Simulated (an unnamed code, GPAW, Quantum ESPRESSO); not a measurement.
# CaS: valence-band photoemission, part 10 of 10

What would valence photoemission of CaS look like, and what sets its shape?

unnamed code, Quantum ESPRESSO 7.5 and GPAW 26.7.0; DFT, PBE, plane-wave PAW, default files, scalar-relativistic (the session's first sound run).

So far. Step 7 (Quantum ESPRESSO: self-consistent run): At this level the gap is 2.35 eV on the k-mesh of the self-consistent run, which can miss the band edges. Step 10 (Quantum ESPRESSO: bands): On this path the gap is indirect, 2.35 eV, with the valence top at Γ and the conduction bottom at X. The least direct gap is 3.16 eV.

The database entry behind the starting cell differs from later determinations by our own check (0.1 to 0.3 % short, probably kX units), so it need not match the best structure at ambient conditions.

## (12) GPAW with atomic orbitals (continued)

Level of this step: DFT, PBE, PAW datasets of GPAW, numerical atomic orbitals (LCAO), scalar-relativistic (GPAW).

Electronic bands along the path, in eV, zero at the valence-band maximum; v1 is the highest filled band, c1 the lowest empty one:

```csv
point,v4,v3,v2,v1,c1,c2,c3,c4
Γ,-11.35,0.00,0.00,0.00,4.14,4.18,4.18,4.18
0.47 of the way,-10.97,-1.88,-0.50,-0.50,3.23,5.15,5.18,5.77
X,-10.71,-2.31,-0.82,-0.81,2.39,5.70,6.07,6.80
0.47 of the way,-10.68,-2.26,-1.15,-0.88,2.75,5.90,6.41,6.70
U,-10.61,-2.07,-1.89,-1.03,3.73,6.34,6.46,6.47
jump to K,-10.61,-2.07,-1.89,-1.03,3.73,6.34,6.46,6.47
0.47 of the way,-10.80,-2.23,-0.99,-0.95,4.76,5.08,5.39,6.05
Γ,-11.35,0.00,0.00,0.00,4.14,4.18,4.18,4.18
0.53 of the way,-10.93,-1.99,-0.73,-0.73,4.36,5.09,5.09,6.41
L,-10.53,-3.13,-1.16,-1.16,5.29,6.10,6.21,6.21
0.53 of the way,-10.57,-2.60,-1.55,-1.18,5.01,5.30,6.49,6.78
W,-10.60,-1.81,-1.81,-1.56,4.89,4.89,6.06,6.46
0.47 of the way,-10.65,-2.17,-1.25,-1.25,3.29,5.91,6.29,6.62
X,-10.71,-2.31,-0.82,-0.81,2.39,5.70,6.07,6.80
```

The electronic bands as a text plot (rows in eV, shown from -8.0 to 4.8 only):

```
    4.5 | ++++             +    ++++++  +++++++            +
    4.0 |++++             +        +++++++++                +
    3.5 |    ++          +                                   +
    2.9 |      +++     ++                                     +
    2.4 |         +++++                                        ++
    1.9 |
    1.3 |
    0.8 |
    0.3 |
   -0.3 |******                   **********
   -0.8 |  **  ***********     ******     * ***                **
   -1.3 |    *         ** ******  *        *   ****************
   -1.9 |     **         ****    *          *          ******
   -2.4 |       ********* *******            **       ***    ****
   -2.9 |                                      *******
   -3.5 |
   -4.0 |
   -4.5 |
   -5.1 |
   -5.6 |
   -6.1 |
   -6.7 |
   -7.2 |
   -7.7 |
         Γ           X  U|K            Γ         L        W     X
```

The DOS has structure finer than the step of the table below, so its rows give means over 1 eV, whole bins alone (the curve runs from -21.6 to 7.99 eV). Peaks (eV: height): -20.2: 24.8, -10.6: 6.55, -1.1: 6.25, 6.1: 6.08.

DOS against E, zero at the valence-band maximum; means over each step:

```csv
E (eV),DOS (states/eV/cell)
-21,0.0476
-20,5.95
-19,0
-18,0
-17,0
-16,0
-15,0
-14,0
-13,0
-12,3.0e-4
-11,1.86
-10,0.144
-9,0
-8,0
-7,0
-6,0
-5,0
-4,0
-3,0.590
-2,1.82
-1,3.34
0,0.254
1,0
2,0.0110
3,0.367
4,0.974
5,1.83
6,4.31
7,2.84
```

## (13) One cell, several programs

Each program ran the same cell and functional with its own potentials and basis. Levels are from each run's zero of energy. The LCAO run uses a double-zeta polarised basis, which isn't converged: its levels can miss those of plane waves by tenths of an eV or more, filled ones included.

```csv
quantity,unnamed code,QE,GPAW,GPAW LCAO
gap on the path (eV),2.35,2.35,2.37,2.39
```

## (14) Another try

In this try the input is made faulty on purpose, to show what that does.

This step: DFT, PBE, plane-wave PAW, default files, scalar-relativistic; changed: crystal.atoms[0].symbol = "CAx", scf.max_iter = 75 (unnamed code).

Contents of input.yaml:

```yaml
crystal:
  lattice:
    - [0.0, 2.843, 2.843]
    - [2.843, 0.0, 2.843]
    - [2.843, 2.843, 0.0]
  atoms:
    - { symbol: CAx, position: [0.0, 0.0, 0.0] }
    - { symbol: S, position: [0.5, 0.5, 0.5] }
kpoints:
  mp_grid: { grid: [8, 8, 8] }
scf:
  occupations: { method: fermi_dirac, width: 0.02 }
  n_extra_bands: 8
  max_iter: 75
hamiltonian:
  xc: pbe
  pseudopotentials: { kind: paw }
output:
  forces: true
  stress: true
  dos:
    projected: true
    de: 0.05
    e_range: [-28, 12]
    nscf_kmesh: { grid: [14, 14, 14] }
```

Command:

```
$ dft run input.yaml --threads 4 --pin off --max-ram 12288MiB --backend cpu --events-out ev --progress --plain --runs-dir out
```

Numbers of over 12 decimals in the logs are rounded to 6 here.

Output:

```text
Error: YAML parse error: error: line 7 column 17: `CAx` is not an element symbol (H … Og, case-exact)
 --> <input>:7:17
  |
5 |     - [2.843, 2.843, 0.0]
6 |   atoms:
7 |     - { symbol: CAx, position: [0.0, 0.0, 0.0] }
  |                 ^ `CAx` is not an element symbol (H … Og, case-exact)
8 |     - { symbol: S, position: [0.5, 0.5, 0.5] }
9 | kpoints:
  |
```

The job ended after 0.02 s (4 threads of Intel Xeon Platinum 8375C at 2.90GHz (Ice Lake), shared host; peak memory 0.048 GiB).

The program refused the input before any cycle.

The program's message: “Error: YAML parse error: error: line 7 column 17: `CAx` is not an element symbol (H … Og, case-exact)”

The change that led to it: crystal.atoms[0].symbol = "CAx".

## (15) What came out

* least gap on the mesh and the path: 2.35 eV
* strongest listed peak within 13 eV of the zero, at 1486.7 eV: 10.6 eV binding, mostly S 3s
* strongest listed peak within 13 eV of the zero, at 21.2 eV: 1.1 eV binding, mostly S 3p
* PBE (3 s on 4 threads): gap 2.35 eV, highest Al Kα peak within 13 eV at 10.6 eV (S 3s)
* PBEsol (1.2 s on 4 threads): gap 2.23 eV, highest Al Kα peak within 13 eV at 10.6 eV (S 3s)
* LDA (1.2 s on 4 threads): gap 2.14 eV, highest Al Kα peak within 13 eV at 10.6 eV (S 3s)
* coarse-dos (0.48 s on 4 threads): gap 2.35 eV on a coarse mesh, an upper bound, highest Al Kα peak within 13 eV at 10.7 eV (S 3s)
* volume × 1.04 (1.2 s on 4 threads): gap 2.43 eV, highest Al Kα peak within 13 eV at 10.6 eV (S 3s)
* qe: gap 2.35 eV, highest Al Kα peak within 13 eV at 10.7 eV (S 3s)

What this shows: CaS is an insulator or semiconductor at the base level (gap 2.35 eV), and its valence spectrum changes with photon energy as the shells' cross sections do. At 21.2 eV the valence spectrum has its highest listed peaks within 9.15 eV at 1.1 eV (S 3p) and 2.3 eV (S 3p). At 1486.7 eV the valence spectrum has its highest listed peaks within 13 eV at 1.1 eV (S 3p), 2.3 eV (S 3p) and 10.6 eV (S 3s), and the deeper Ca 3p line at 20.2 eV is higher still (without the spin–orbit splitting that a measurement shows). The shell named is the one with most of the intensity, cross sections included, not always the one with most states there. In the main run, from 1486.7 eV towards hard X-rays the S 3s share grows by 28 points, as its cross section falls more slowly with photon energy than those of the shells it gains on. With PBEsol, the gap on the path moves from 2.35 to 2.23 eV. With LDA, the gap on the path moves from 2.35 to 2.14 eV. With coarser mesh for the DOS, the gap stays within 0.02 eV. With volume scaled by 1.04, the gap on the path moves from 2.35 to 2.43 eV. The plane-wave programs agree on the gap on the path to 0.02 eV. At 21.2 eV the area is led by S 3p (87 %), at 9251.7 eV by S 3s (46 %), a shell that the model's window at 21.2 eV leaves out. These are Kohn–Sham levels; self-energy shifts and satellites are missing. Each run has its own recipe for the spectra (widths, photon energies, in some runs the light), so peak heights and places can differ between runs for that reason too. Semilocal Kohn–Sham gaps are too small as a rule.

[Logs are printed without paths, hosts, clocks, repeated set-up lines and the standing remarks that a program may print on its own settings, such as how far it seeks lower states.]

[Hosts, paths, dates, database ids (printed as entryN), source tags and the programs' standing remarks are cut or masked in the printed files.]

[Maps of the electrostatic potential energy from the unnamed code leave out the sawtooth potential of an applied field or a dipole correction, so their vacuum need not be flat; work functions include it.]

[Peak lists hold at most the 14 tallest peaks of each spectrum; further lines can be left out.]
